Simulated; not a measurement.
# Si_F in MgF2 (P4_2/mnm), charge +1, part 2 of 2

Aim: the structure, spin and electronic states of Si_F in MgF2 (P4_2/mnm) with charge +1. The model is a cell of 72 host atoms with 1 F taken out and 1 Si put in.

Plane-wave PAW DFT, PBEsol; relaxation and single points of a defect supercell at fixed charge in a uniform background.

So far: The starting structure; Relaxation, PBEsol.

## Step 2: Relaxation, PBEsol (continued)

Level of this step: plane-wave PAW DFT, PBEsol; relaxation of all atoms of a defect supercell at fixed charge in a uniform background; PAW set soft_1.

Step by step (22 of 30):

```
step  energy less that of the first step (eV)  largest force component (eV/Å)
   1                                   0.0000                          8.5110
   2                                  -4.3590                          3.7024
   4                                  -7.1079                          0.6219
   5                                  -7.2863                          0.8257
   7                                  -7.5331                          0.4333
   8                                  -7.6772                          0.4323
   9                                  -7.8997                          0.5143
  11                                  -8.1305                          0.3300
  12                                  -8.2557                          0.3039
  13                                  -8.3856                          0.3246
  15                                  -8.5461                          0.4719
  16                                  -8.5918                          0.2875
  18                                  -8.6943                          0.4539
  19                                  -8.7811                          0.2262
  20                                  -8.8255                          0.3469
  22                                  -8.9907                          0.4686
  23                                  -9.1822                          0.5273
  24                                  -9.3286                          0.2404
  26                                  -9.3660                          0.3775
  27                                  -9.3681                          0.1911
  29                                  -9.3881                          0.0221
  30                                  -9.3883                          0.0031
```

Relaxation steps 10, 25 were tried and not accepted.

The atoms that moved most (Å, from the sites as typed, ahead of the random displacement):

```
atom      dx      dy      dz  length
Mg25   0.246   1.481   0.000   1.501
Si28  -0.943   0.430   0.000   1.036
 F33  -0.012   0.342   0.304   0.458
 F27  -0.012   0.341  -0.304   0.457
 F35   0.210  -0.307  -0.115   0.389
 F29   0.208  -0.304   0.115   0.386
 F30  -0.228   0.028   0.000   0.230
Mg50   0.178   0.042   0.106   0.212
```

The largest force component ends at 0.0031 eV/Å, within the tolerance of 0.02 eV/Å. The energy fell by 9.39 eV, counted from the randomly displaced start.

Neighbours of Si28 at the end:

```
atom  distance (Å)
 F29         1.851
 F35         1.852
Mg25         2.469
Mg62         2.836
Mg68         2.838
 F27         2.922
 F33         2.923
 F12         3.069
```

Among the atoms that came to bonding distance: F29–Si28 1.85 Å (from 2.82); F35–Si28 1.85 Å (from 2.82).

## Step 3: Levels and charges at this geometry

Defect states can disperse in a cell of this size, so the energy is taken again at a 2×2×2 shifted mesh, on the relaxed structure. This run also reports how far each state near the gap is spread.

The sampling is now a 2×2×2 shifted mesh.

Input file qp1.point/input.yaml:

```yaml
crystal:
  checkpoint: "../qp1.relax.run"
  host: checkpoint
total_charge: 1
basis:
  ecutwfc: 420
  xc_grid: 2
hamiltonian:
  xc: pbesol
  pseudopotentials: { kind: paw, paw: { folder: soft_1 }, xc_functional: pbe }
kpoints:
  mp_grid: { grid: [2, 2, 2], shift: [0.5, 0.5, 0.5] }
scf:
  occupations: { method: fermi_dirac, width: 0.01 }
  max_iter: 100
output:
  forces: true
  eigenvalues: true
  charged_corrections:
    epsilon: [2.03, 2.03, 2.06]
    static_epsilon: [5.73, 5.73, 4.84]
    defect_position: [0.401731, 0.598269, 0.5]
  eigenstates: { localisation: true }
  populations: true
checkpoint:
  read: "../qp1.relax.run"
  write: "../qp1.point.run"
  compress: false
  write_wavefunctions: false
  write_every: 100000
```

Launch:

```bash
$ dft run input.yaml --threads 4 --pin off --max-ram 15073MiB --backend cpu --events-out ev --progress --plain --runs-dir out
```

Numbers of over 12 decimals in the logs are rounded to 6 here.

The log of the run:

```text
[...]
crystal.checkpoint: the structure is that of <dir>, a `relax` run, at its step 30: its result, under pbesol at a charge of 1 e; 72 atoms read, 0 with a starting moment; crystal.structure_sha256 for this input is
[...]
Crystal: 72 atoms, lattice volume = 791.292 Å³
Basis set: ecut = 420 eV, 15483 PW (Γ), exchange–correlation on 128×128×128 points (8 copies of the dense FFT grid, shifted against one another)
Bands: 358, of which v1, the nominal top of the filled ones, is band 286 counted from 1 (285 counted from 0)
Symmetry: 1 space group operations
[...]
k-points: 4 of 8 (time reversal used)
[...]
iter 1 solved again at ethr=6.64e-8 eV; its pass at ethr=3.10e-3 eV (dr2=3.80e-4 eV) is discarded
[...]
SCF iter   4: F=-84251.334659 eV  HF=-84251.334659 eV  |F-HF|=2.16e-8  |Δ(HF+E_count)|=   1.05e-7  Δρ=2.64e-6  dr2=5.69e-8  ethr=1.75e-11  ⟨swp⟩=10.0  Hψ=6442  notcnv=0
SCF 1 converged in 4 iterations: F = -84251.334659 eV  dr2 = 5.69e-8
[...]
SCF converged after 4 iterations
Free energy (F): -84251.334659 eV
[...]
Internal energy: -84251.334659 eV  (E = F + TS)
E sigma→0 (E₀):  -84251.334659 eV
Fermi energy:    8.193667 eV
[...]
--- Forces (eV/Å), atoms counted from 1 ---
  atom   1  Mg     0.00127647     0.00077780    -0.00095684
  atom   2  Mg     0.00009187    -0.00151011     0.00044383
  [... 6 atoms left out ...]
  atom   9  F      0.00009254     0.00138918     0.00142119
  [... 5 atoms left out ...]
  atom  15  F      0.00005603     0.00141609    -0.00201766
  [... 12 atoms left out ...]
  atom  28  Si    -0.00753361     0.00350665     0.00357329
  atom  29  F      0.00082595    -0.00431420    -0.00052416
  [... 5 atoms left out ...]
  atom  35  F     -0.00058135     0.00120594    -0.00302278
  [... 12 atoms left out ...]
  atom  48  F     -0.00165753     0.00112809    -0.00019670
  [... 13 atoms left out ...]
  atom  62  Mg     0.00444210    -0.00045983    -0.00474009
  [... 2 atoms left out ...]
  atom  65  F     -0.00023830    -0.00040769     0.00076943
  [... 2 atoms left out ...]
  atom  68  Mg     0.00224207     0.00012246     0.00267842
  [... 2 atoms left out ...]
  atom  71  F     -0.00054398    -0.00022817    -0.00009894
  [... 1 atom left out ...]
  max |Σ_I F_I| component: 8.91e-5 eV/Å
[...]
F Makov-Payne    = n/a  (the rows are of the electrons' constant alone; dft place-levels tells what screens the charge)
[...]
--- Band table (eV) ---
[...]
[... further k-points left out ...]
--- Löwdin populations: 72 sites ---
  site symbol       q [e]
     0     Mg      8.3429
     1     Mg      8.3423
  [... 6 atoms left out ...]
     8      F      7.7729
  [... 5 atoms left out ...]
    14      F      7.7729
  [... 12 atoms left out ...]
    27     Si      4.1501
    28      F      7.5594
  [... 5 atoms left out ...]
    34      F      7.5595
  [... 12 atoms left out ...]
    47      F      7.7751
  [... 13 atoms left out ...]
    61     Mg      8.3924
  [... 2 atoms left out ...]
    64      F      7.7719
  [... 2 atoms left out ...]
    67     Mg      8.3922
  [... 2 atoms left out ...]
    70      F      7.7719
  [... 1 atom left out ...]
  spilling = 0.004427 (of n_electrons = 572.000000)
```

It took 71 s on 4 threads of Intel Xeon Platinum 8259CL at 2.50GHz (Skylake/Cascade Lake), shared host; peak memory 4.9 GiB; 4.5 min of CPU time.

Reading the cycles: dr2 is the Hartree energy of the density residual (eV), the measure of convergence; HF is the Harris–Foulkes estimate of the energy, which meets the free energy F at convergence.

Under PBEsol at a 2×2×2 shifted mesh the largest force component on this structure is 0.01 eV/Å.

From eigenstates.tsv, first k-point; energies on the run's zero. The participation number counts the atoms that a state is spread over, of 72; bands count from 0.

```
spin  band  energy (eV)  occupation  participation  largest share on  share
both   280        2.086        2.00           11.4               F16   0.19
both   281        2.112        2.00           17.8               F41   0.12
both   282        2.182        2.00           17.3               F57   0.17
both   283        2.324        2.00           15.6               F41   0.13
both   284        3.428        2.00            3.7              Si28   0.50
both   285        7.230        2.00            4.0              Si28   0.47
both   286        9.158        0.00            5.8              Si28   0.38
both   287        9.527        0.00            9.2              Si28   0.30
both   288       10.205        0.00           32.4              Si28   0.14
both   289       11.112        0.00           54.1               F10   0.04
both   290       11.302        0.00           53.5               F52   0.04
```

Under PBEsol at the first k-point of a 2×2×2 shifted mesh, the highest filled state is spread over 4 of 72 atoms, and the lowest empty one, 1.93 eV above it, is spread over 6 of 72 atoms.

Valence electrons by atom (Löwdin), nearest atoms first, with the excess over far atoms of the same element, which can also hold differences between inequivalent host sites (the log counts sites from 0):

```
atom  distance from the centre (Å)  electrons  excess
Si28                          1.04      4.150       -
Mg68                          2.08      8.392   0.050
Mg62                          2.08      8.392   0.050
 F35                          2.55      7.560  -0.215
 F29                          2.55      7.559  -0.215
 F48                          2.61      7.775   0.001
 F71                          2.78      7.772  -0.002
 F65                          2.78      7.772  -0.002
```

From the caveats of place-levels on the PBEsol run of this state at a 2×2×2 shifted mesh, each cut to its opening words:

- charge +1: it parts from the run at its places by a charge that spreads by about 2.4 Å along one vector (1.6 Å or more is wide), by its potential at epsilon [2.03, 2.03, [...]
- charge +1: its alignment with the host at atomic sites is doubtful: the mean over the far sites moves by -0.0832 eV from their farther parts to their nearer, more than [...]
- charge +1: its displacements don't fall off away from the defect: farther atoms stand 0.095 Å off the host's places

## Step 4: Outcome

| Item | Value |
| --- | --- |
| charge | +1 |
| total moment | none, the run has no spin polarisation |
| energy gained in the first finished relaxation of this state as set up | 9.39 eV, from the randomly displaced start |
| largest displacement from the ideal sites | 1.50 Å |
| neighbours of Si28 | F 1.85, F 1.85, Mg 2.47, Mg 2.84, Mg 2.84, F 2.92, F 2.92 Å |
| move of Si28 off its site | 1.04 Å |
| highest filled state at the first k-point | spread over 4 of 72 atoms |
| lowest empty state at the first k-point | 1.93 eV above it, spread over 6 of 72 atoms |

In words: At charge +1 the cell relaxes by 9.39 eV from its start (a figure that depends in part on that start) in its first finished relaxation; after the last one (PBEsol) atoms stand up to 1.50 Å from the ideal sites; at the first k-point the highest filled state is spread over 4 of 72 atoms and the lowest empty one lies 1.93 eV above it. place-levels (PBEsol) holds charge +1 at 0 μB (lowest) and 2 μB (1.15 eV over the lowest), and puts (+1/0) at 5.60 eV above the valence top, with a gap of 6.89 eV. The energy fell by 9.388 eV from the randomly displaced start; against the sites as typed, Mg25 ends farthest off, by 1.50 Å. Si28 ends 1.04 Å from where it was put, so the defect's name tells the start alone. Against a neutral run at the same places, place-levels reads the difference in charge as wide (2.37 Å where it is widest against the cell, wide from 1.59 Å); the carrier so read can be that of either run. Keep in mind: PBEsol makes the gap too small and tends to spread out bound carriers.

[Logs are printed without paths, hosts, clocks, repeated set-up lines and the standing remarks that a program may print on its own settings, such as how far it seeks lower states.]

[Hosts, paths, dates, database ids (printed as entryN), source tags and the programs' standing remarks are cut or masked in the printed files.]

[A defect's name tells the site on which it was built; relaxed atoms can leave that site.]

[For some hosts the program warned that the k-mesh of the response run may be too coarse for force constants and the static dielectric constant; such warnings are not shown here.]
